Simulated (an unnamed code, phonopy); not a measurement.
# Cu (Copper): B_T against temperature, fitted and tested on a withheld row

System: Cu (Copper), 1 Cu in the cell, space group Fm-3m. Cell as run: a = 2.488, b = 2.488, c = 2.488 Å, angles 60.0, 60.0, 60.0°, 1 atoms. From the study “Quasi-harmonic thermodynamics of Cu (Copper, Fm-3m)”.

Method: DFT LDA, scalar-relativistic, plane waves, PAW (unnamed code). The q-mesh is coarse, and the expansion can converge slowly with it. C_P at room temperature is 97 % of the classical 3R an atom; C_V is 95 %, and the rest is expansion work. In this metal the study includes the electrons' free energy, which adds a term that grows with temperature, so the heat capacities need not level off at 3R.

Phonopy-qha, vinet fit of F(V) at each temperature.

Computed values, one withheld:

```tsv
temperature (K)	B_T (GPa)
100	183.93
150	182.14
200	180.19
250	178.16
300	176.09
350	173.98
400	171.84
450	169.66
500	167.46
550	165.24
600	162.98
650	160.69
700	158.38
750	156.04
800	153.67
850	151.27
900	148.84
950	146.38
1000	143.89
1050	141.37
1100	?
1150	136.23
```

What B_T should the row at temperature = 1100 K hold? Fit a suitable law to the other rows.

**Law.** Once most modes are excited, both the growth of the volume and the vibrations' own part of the curvature go almost in proportion to T, so B_T is close to a straight line. Only rows from 300 K up are used. In symbols, B_T = c0 + c1 τ, τ = T/100 K, with B_T in GPa.

**Fit.** Least squares on 17 rows: the means are 7.02941 for τ and 157.883 for the value; the sums about the means are Sxx = 106.235 and Sxy = -496.281. So c1 = Sxy/Sxx = -4.6715 and c0 = 157.883 − c1 × 7.02941 = 190.721.

```tsv
temperature (K)	τ	computed	fit	computed − fit
300	3	176.09	176.707	-0.617
350	3.5	173.98	174.371	-0.391
400	4	171.84	172.035	-0.195
450	4.5	169.66	169.699	-0.039
500	5	167.46	167.363	0.097
550	5.5	165.24	165.028	0.212
600	6	162.98	162.692	0.288
650	6.5	160.69	160.356	0.334
700	7	158.38	158.020	0.359
750	7.5	156.04	155.685	0.355
800	8	153.67	153.349	0.321
850	8.5	151.27	151.013	0.257
900	9	148.84	148.678	0.162
950	9.5	146.38	146.342	0.038
1000	10	143.89	144.006	-0.116
1050	10.5	141.37	141.670	-0.300
1150	11.5	136.23	136.999	-0.769
```

The modulus falls by 4.67 GPa for each 100 K, 2.6 % of its value at 300 K.

**Prediction.** At temperature = 1100 K, τ = 11, so the law predicts 139.334 GPa. The computed value is 138.82 GPa, 0.514 below the prediction (0.4 % of it). The row lies between fitted rows, so this is an interpolation. The miss is 1.5 times the rms residual of the fit, 0.340.

Measured cost of this study's runs, whether or not they are used above (unnamed code, LDA, Cu, 1 atom), all on 8 threads of Arm Neoverse V2, shared host:

| run | k-mesh | cutoff | q-mesh | wall time |
| --- | --- | --- | --- | --- |
| SCF | 8×8×8 | 420 eV | – | 0.23 s |
| cell relaxation | 10×10×10 | 420 eV | – | 0.83 s |
| cell relaxation | 20×20×20 | 420 eV | – | 1.3 s |
| cell relaxation | 24×24×24 | 420 eV | – | 1.7 s |
| DFPT phonons and thermal expansion | 24×24×24 | 487.2 eV | 3×3×3 | 7.1 min |

[Logs are printed without paths, hosts, clocks, repeated set-up lines and the standing remarks that a program may print on its own settings, such as how far it seeks lower states.]

[Hosts, paths, dates, database ids (printed as entryN), source tags and the programs' standing remarks are cut or masked in the printed files.]

[A step with changed settings may run another functional than the one named; its input shows which.]

[Pressures of single members of a volume series are the stress at the run's cutoff; with an incomplete basis they can lie off −dE/dV of the same runs, and they are not shown converged.]
